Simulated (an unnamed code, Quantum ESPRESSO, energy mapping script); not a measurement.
# Spin model of VCl2O from collinear orders, part 2 of 3

How strongly do the moments of VCl2O couple under PBE+U (3.52 eV), QE, GBRV? The plan is to run several orders and fit a Heisenberg model.

PBE with U = 3.52 eV on V d, ortho-atomic projectors; plane waves, U on orthogonalised atomic orbitals unless named otherwise, collinear spin, no spin–orbit coupling.

So far. Step 3 (Run 1 (parallel; cell A, 8 atoms)): The run ends ferromagnetic.

### 4. Compensated +− start in cell A (8 atoms)

Level of this step: PBE with U = 3.52 eV on V d, ortho-atomic projectors, GBRV potentials (Quantum ESPRESSO).

This order reverses 2 of the 2 neighbours at 3.52 Å, 0 of the 2 neighbours at 3.64 Å and 4 of the 4 neighbours at 5.06 Å, counted for an average magnetic atom.

Input file pw.in:

```
&control
  calculation = 'scf'
  prefix = 'pw'
  outdir = './tmp/'
  pseudo_dir = './pseudo/'
  verbosity = 'low'
/
&system
  ibrav = 0
  nat = 8
  ntyp = 4
  ecutwfc = 45
  ecutrho = 360
  nbnd = 46
  occupations = 'smearing'
  smearing = 'fd'
  degauss = 0.00367493
  nspin = 2
  starting_magnetization(1) = 0.1538
  starting_magnetization(2) = -0.1538
/
&electrons
  conv_thr = 2.0e-08
  electron_maxstep = 120
  mixing_beta = 0.3
  mixing_mode = 'plain'
/
ATOMIC_SPECIES
  V1 50.9415 V.upf
  V2 50.9415 V.upf
  Cl 35.4500 Cl.upf
  O 15.9990 O.upf
CELL_PARAMETERS angstrom
  0.00000000 -3.64216000 0.00000000
  -1.75894400 1.82108000 -6.54454900
  7.03577600 0.00000000 0.00000000
ATOMIC_POSITIONS crystal
  V1 0.50000000 0.00000000 0.00000000
  V2 0.50000000 0.00000000 0.50000000
  Cl 0.37281800 0.74563600 0.68640900
  Cl 0.37281800 0.74563600 0.18640900
  Cl 0.62718200 0.25436400 0.81359100
  Cl 0.62718200 0.25436400 0.31359100
  O 0.00000000 0.00000000 0.00000000
  O 0.00000000 0.00000000 0.50000000
K_POINTS automatic
  7 7 4 0 0 0
HUBBARD {ortho-atomic}
U V1-3d 3.52
U V2-3d 3.52
```

Command:

```sh
$ OMP_NUM_THREADS=1 mpirun -n 4 pw.x -nk 4 -in pw.in > pw.out
```

The log of the run:

```text
[banner, memory and clock lines left out]
Program PWSCF v.7.5 starts
[...]
unit-cell volume          =    1131.7418 (a.u.)^3
     number of atoms/cell      =            8
[...]
number of electrons       =        66.00
     number of Kohn-Sham states=           46
     kinetic-energy cutoff     =      45.0000  Ry
     charge density cutoff     =     360.0000  Ry
     scf convergence threshold =      2.0E-08
[...]
Exchange-correlation= SLA  PW   PBE  PBE
[...]
Hubbard projectors: ortho-atomic
     Hubbard parameters of DFT+U (Dudarev formulation) in eV:
[...]
atomic species   magnetization
[...]
4 Sym. Ops., with inversion, found
[...]
number of k points=    60  Fermi-Dirac smearing, width (Ry)=  0.0037
[...]
Number of occupied Hubbard levels =    6.0000
     Atomic wfc used for Hubbard projectors are orthogonalized
[...]
iteration #  1     ecut=    45.00 Ry     beta= 0.30
[...]
Number of occupied Hubbard levels =    4.8318
[...]
total energy              =    -487.45854010 Ry
     estimated scf accuracy    <       2.26381125 Ry
     total magnetization       =     0.00 Bohr mag/cell
     absolute magnetization    =     3.11 Bohr mag/cell
     iteration #  2     ecut=    45.00 Ry     beta= 0.30
[...]
total energy              =    -487.78478563 Ry
     estimated scf accuracy    <       1.68512274 Ry
     total magnetization       =    -0.00 Bohr mag/cell
     absolute magnetization    =     4.95 Bohr mag/cell
     iteration #  3     ecut=    45.00 Ry     beta= 0.30
[...]
total energy              =    -488.06953937 Ry
     estimated scf accuracy    <       0.30719634 Ry
     total magnetization       =     0.00 Bohr mag/cell
     absolute magnetization    =     3.33 Bohr mag/cell
[...]
total energy              =    -488.12452821 Ry
[...]
iteration # 16     ecut=    45.00 Ry     beta= 0.30
[...]
total energy              =    -488.12452832 Ry
     estimated scf accuracy    <       0.00000003 Ry
     total magnetization       =     0.00 Bohr mag/cell
     absolute magnetization    =     3.00 Bohr mag/cell
     iteration # 17     ecut=    45.00 Ry     beta= 0.30
[...]
Magnetic moment per site  (integrated on atomic sphere of radius R)
     atom   1 (R=0.206)  charge=  9.1939  magn=  0.8743
     atom   2 (R=0.206)  charge=  9.1933  magn= -0.8742
     atom   3 (R=0.274)  charge=  5.2947  magn= -0.0003
[...]
atom   7 (R=0.206)  charge=  5.0454  magn= -0.1466
     atom   8 (R=0.206)  charge=  5.0460  magn=  0.1466
     End of self-consistent calculation
     =================== HUBBARD OCCUPATIONS ===================
     ------------------------ ATOM    1 ------------------------
     Tr[ns(  1)] (up, down, total) =   2.26214  1.01377  3.27591
     Atomic magnetic moment for atom   1 =   1.24837
     SPIN  1
     eigenvalues:
       0.285  0.293  0.322  0.369  0.992
     eigenvectors (columns):
       0.000  0.000 -0.000  0.482 -0.876
      -0.000 -0.000 -1.000 -0.001  0.000
[...]
occupation matrix ns (before diag.):
[...]
SPIN  2
     eigenvalues:
[...]
eigenvectors (columns):
[...]
occupation matrix ns (before diag.):
[...]
------------------------ ATOM    2 ------------------------
     Tr[ns(  2)] (up, down, total) =   1.01377  2.26214  3.27591
     Atomic magnetic moment for atom   2 =  -1.24837
     SPIN  1
     eigenvalues:
[...]
eigenvectors (columns):
[...]
occupation matrix ns (before diag.):
[...]
SPIN  2
     eigenvalues:
[...]
eigenvectors (columns):
[...]
occupation matrix ns (before diag.):
[...]
-0.263  0.000  0.000  0.514 -0.000
       0.000  0.000 -0.000 -0.000  0.293
     Number of occupied Hubbard levels =    6.5518
     Number of k-points >= 100: set verbosity='high' to print the bands.
     the Fermi energy is     3.2314 ev
!    total energy              =    -488.12452836 Ry
     estimated scf accuracy    <       0.00000002 Ry
     smearing contrib. (-TS)   =      -0.00000006 Ry
     internal energy E=F+TS    =    -488.12452830 Ry
     The total energy is F=E-TS. E is the sum of the following terms:
     one-electron contribution =    -381.15504687 Ry
     hartree contribution      =     208.70779225 Ry
     xc contribution           =     -91.18529329 Ry
     ewald contribution        =    -224.91513209 Ry
     Hubbard energy            =       0.42315171 Ry
     total magnetization       =     0.00 Bohr mag/cell
     absolute magnetization    =     3.00 Bohr mag/cell
     convergence has been achieved in  17 iterations
```

Spin moment in the sphere by atom:

```
atom  spin moment in the sphere (μB)
  V1                           0.874
  V2                          -0.874
 Cl3                           0.000
 Cl4                           0.000
 Cl5                           0.000
 Cl6                           0.000
  O7                          -0.147
  O8                           0.147
```

The run ends antiferromagnetic, 2.86 meV a magnetic atom above the parallel order of its cell, a difference that unlike orbital or electronic states can set, not exchange alone.

### 5. Parallel start in cell B (8 atoms)

A new cell needs its own zero of energy.

This run holds the same structure in another cell (a 3.642 → 3.518 Å, c 7.036 → 7.284 Å, α 104.5 → 105.0°, γ 105.0 → 104.5°).

Input file pw.in:

```
&control
  calculation = 'scf'
  prefix = 'pw'
  outdir = './tmp/'
  pseudo_dir = './pseudo/'
  verbosity = 'low'
/
&system
  ibrav = 0
  nat = 8
  ntyp = 3
  ecutwfc = 45
  ecutrho = 360
  nbnd = 48
  occupations = 'smearing'
  smearing = 'fd'
  degauss = 0.00367493
  nspin = 2
  starting_magnetization(1) = 0.1538
/
&electrons
  conv_thr = 2.0e-08
  electron_maxstep = 120
  mixing_beta = 0.3
  mixing_mode = 'plain'
/
ATOMIC_SPECIES
  V 50.9415 V.upf
  Cl 35.4500 Cl.upf
  O 15.9990 O.upf
CELL_PARAMETERS angstrom
  3.51788800 0.00000000 0.00000000
  -1.75894400 1.82108000 6.54454900
  0.00000000 -7.28432000 0.00000000
ATOMIC_POSITIONS crystal
  V 0.00000000 0.00000000 0.25000000
  V 0.00000000 0.00000000 0.75000000
  Cl 0.62718200 0.25436400 0.81359100
  Cl 0.62718200 0.25436400 0.31359100
  Cl 0.37281800 0.74563600 0.68640900
  Cl 0.37281800 0.74563600 0.18640900
  O 0.00000000 0.00000000 0.50000000
  O 0.00000000 0.00000000 0.00000000
K_POINTS automatic
  7 7 4 0 0 0
HUBBARD {ortho-atomic}
U V-3d 3.52
```

The log of the run:

```text
[banner, memory and clock lines left out]
Program PWSCF v.7.5 starts
[...]
unit-cell volume          =    1131.7418 (a.u.)^3
     number of atoms/cell      =            8
[...]
number of electrons       =        66.00
     number of Kohn-Sham states=           48
     kinetic-energy cutoff     =      45.0000  Ry
     charge density cutoff     =     360.0000  Ry
[...]
The total energy is F=E-TS. E is the sum of the following terms:
     one-electron contribution =    -381.18065990 Ry
     hartree contribution      =     208.73844555 Ry
     xc contribution           =     -91.19003448 Ry
     ewald contribution        =    -224.91513209 Ry
     Hubbard energy            =       0.42239333 Ry
     total magnetization       =     2.00 Bohr mag/cell
     absolute magnetization    =     3.13 Bohr mag/cell
     convergence has been achieved in  17 iterations
[key lines of the parts left out:]
!    total energy              =    -488.12498818 Ry
the Fermi energy is     3.1440 ev
```

The run ends ferromagnetic. For each magnetic atom its energy differs from the parallel run of the first cell by -0.27 meV, an error that one common reference would have brought in.

### 6. Run 4 (compensated +−; cell B, 8 atoms)

This order reverses 0 of the 2 neighbours at 3.52 Å, 2 of the 2 neighbours at 3.64 Å and 4 of the 4 neighbours at 5.06 Å, counted for an average magnetic atom.

pw.in: that of step 5 with these lines changed.

```diff
@@ -10,6 +10,6 @@
   nat = 8
-  ntyp = 3
+  ntyp = 4
   ecutwfc = 45
   ecutrho = 360
-  nbnd = 48
+  nbnd = 46
   occupations = 'smearing'
@@ -19,2 +19,3 @@
   starting_magnetization(1) = 0.1538
+  starting_magnetization(2) = -0.1538
 /
@@ -27,3 +28,4 @@
 ATOMIC_SPECIES
-  V 50.9415 V.upf
+  V1 50.9415 V.upf
+  V2 50.9415 V.upf
   Cl 35.4500 Cl.upf
@@ -35,4 +37,4 @@
 ATOMIC_POSITIONS crystal
-  V 0.00000000 0.00000000 0.25000000
-  V 0.00000000 0.00000000 0.75000000
+  V1 0.00000000 0.00000000 0.25000000
+  V2 0.00000000 0.00000000 0.75000000
   Cl 0.62718200 0.25436400 0.81359100
@@ -46,2 +48,3 @@
 HUBBARD {ortho-atomic}
-U V-3d 3.52
+U V1-3d 3.52
+U V2-3d 3.52
```

The log of the run:

```text
[banner, memory and clock lines left out]
Program PWSCF v.7.5 starts
[...]
unit-cell volume          =    1131.7418 (a.u.)^3
     number of atoms/cell      =            8
[...]
number of electrons       =        66.00
     number of Kohn-Sham states=           46
     kinetic-energy cutoff     =      45.0000  Ry
     charge density cutoff     =     360.0000  Ry
[...]
The total energy is F=E-TS. E is the sum of the following terms:
     one-electron contribution =    -381.14291725 Ry
     hartree contribution      =     208.69133933 Ry
     xc contribution           =     -91.18008515 Ry
     ewald contribution        =    -224.91513209 Ry
     Hubbard energy            =       0.42301020 Ry
     total magnetization       =    -0.00 Bohr mag/cell
     absolute magnetization    =     2.62 Bohr mag/cell
     convergence has been achieved in  16 iterations
[key lines of the parts left out:]
!    total energy              =    -488.12378497 Ry
the Fermi energy is     3.3562 ev
```

The run ends antiferromagnetic, 8.18 meV a magnetic atom above the parallel order of its cell, a difference that unlike orbital or electronic states can set, not exchange alone.

### 7. Run 5 (parallel; cell C, 8 atoms)

A new cell needs its own zero of energy.

This run holds the same structure in another cell (a 3.518 → 5.064 Å, b 7.017 → 5.064 Å, c 7.284 → 7.017 Å, α 105.0 → 89.3°, β 90.0 → 68.9°, γ 104.5 → 88.0°).

Input file pw.in:

```
&control
  calculation = 'scf'
  prefix = 'pw'
  outdir = './tmp/'
  pseudo_dir = './pseudo/'
  verbosity = 'low'
/
&system
  ibrav = 0
  nat = 8
  ntyp = 3
  ecutwfc = 45
  ecutrho = 360
  nbnd = 48
  occupations = 'smearing'
  smearing = 'fd'
  degauss = 0.00367493
  nspin = 2
  starting_magnetization(1) = 0.1538
/
&electrons
  conv_thr = 2.0e-08
  electron_maxstep = 120
  mixing_beta = 0.3
  mixing_mode = 'plain'
/
ATOMIC_SPECIES
  V 50.9415 V.upf
  Cl 35.4500 Cl.upf
  O 15.9990 O.upf
CELL_PARAMETERS angstrom
  -3.51788800 3.64216000 0.00000000
  3.51788800 3.64216000 0.00000000
  -1.75894400 1.82108000 -6.54454900
ATOMIC_POSITIONS crystal
  V 0.25000000 0.25000000 0.00000000
  V 0.75000000 0.75000000 0.00000000
  Cl 0.62718200 0.00000000 0.74563600
  Cl 0.12718200 0.50000000 0.74563600
  Cl 0.37281800 0.00000000 0.25436400
  Cl 0.87281800 0.50000000 0.25436400
  O 0.00000000 0.00000000 0.00000000
  O 0.50000000 0.50000000 0.00000000
K_POINTS automatic
  5 5 5 0 0 0
HUBBARD {ortho-atomic}
U V-3d 3.52
```

The log of the run:

```text
[banner, memory and clock lines left out]
Program PWSCF v.7.5 starts
[...]
unit-cell volume          =    1131.7418 (a.u.)^3
     number of atoms/cell      =            8
[...]
number of electrons       =        66.00
     number of Kohn-Sham states=           48
     kinetic-energy cutoff     =      45.0000  Ry
     charge density cutoff     =     360.0000  Ry
[...]
The total energy is F=E-TS. E is the sum of the following terms:
     one-electron contribution =    -381.18091824 Ry
     hartree contribution      =     208.73881714 Ry
     xc contribution           =     -91.19017377 Ry
     ewald contribution        =    -224.91513209 Ry
     Hubbard energy            =       0.42238827 Ry
     total magnetization       =     2.00 Bohr mag/cell
     absolute magnetization    =     3.13 Bohr mag/cell
     convergence has been achieved in  17 iterations
[key lines of the parts left out:]
!    total energy              =    -488.12501916 Ry
the Fermi energy is     3.1644 ev
```

The run ends ferromagnetic. For each magnetic atom its energy differs from the parallel run of the first cell by -0.48 meV, an error that one common reference would have brought in.

### 8. Compensated +− start in cell C (8 atoms)

This order reverses 2 of the 2 neighbours at 3.52 Å, 2 of the 2 neighbours at 3.64 Å and 0 of the 4 neighbours at 5.06 Å, counted for an average magnetic atom.

pw.in: that of step 7 with these lines changed.

```diff
@@ -10,6 +10,6 @@
   nat = 8
-  ntyp = 3
+  ntyp = 4
   ecutwfc = 45
   ecutrho = 360
-  nbnd = 48
+  nbnd = 46
   occupations = 'smearing'
@@ -19,2 +19,3 @@
   starting_magnetization(1) = 0.1538
+  starting_magnetization(2) = -0.1538
 /
@@ -27,3 +28,4 @@
 ATOMIC_SPECIES
-  V 50.9415 V.upf
+  V1 50.9415 V.upf
+  V2 50.9415 V.upf
   Cl 35.4500 Cl.upf
@@ -35,4 +37,4 @@
 ATOMIC_POSITIONS crystal
-  V 0.25000000 0.25000000 0.00000000
-  V 0.75000000 0.75000000 0.00000000
+  V1 0.25000000 0.25000000 0.00000000
+  V2 0.75000000 0.75000000 0.00000000
   Cl 0.62718200 0.00000000 0.74563600
@@ -46,2 +48,3 @@
 HUBBARD {ortho-atomic}
-U V-3d 3.52
+U V1-3d 3.52
+U V2-3d 3.52
```

The log of the run:

```text
[banner, memory and clock lines left out]
Program PWSCF v.7.5 starts
[...]
unit-cell volume          =    1131.7418 (a.u.)^3
     number of atoms/cell      =            8
[...]
number of electrons       =        66.00
     number of Kohn-Sham states=           46
     kinetic-energy cutoff     =      45.0000  Ry
     charge density cutoff     =     360.0000  Ry
[...]
The total energy is F=E-TS. E is the sum of the following terms:
     one-electron contribution =    -381.12613213 Ry
     hartree contribution      =     208.67054551 Ry
     xc contribution           =     -91.17676635 Ry
     ewald contribution        =    -224.91513209 Ry
     Hubbard energy            =       0.42378855 Ry
     total magnetization       =    -0.00 Bohr mag/cell
     absolute magnetization    =     2.59 Bohr mag/cell
     convergence has been achieved in  15 iterations
[key lines of the parts left out:]
!    total energy              =    -488.12369652 Ry
the Fermi energy is     3.3688 ev
```

The run ends antiferromagnetic, 9.00 meV a magnetic atom above the parallel order of its cell, a difference that unlike orbital or electronic states can set, not exchange alone.

(Continued in part 3 of 3.)

[Logs and program files are shortened in this print: banners, set-up blocks, solver, clock and traceback lines can be left out without a mark of their own.]

[Logs are printed without paths, hosts, clocks, repeated set-up lines and the standing remarks that a program may print on its own settings, such as how far it seeks lower states.]

[Hosts, paths, dates, database ids (printed as entryN), source tags and the programs' standing remarks are cut or masked in the printed files.]

[Where a cell is said to come from a database of computed structures, the database is the Materials Project.]
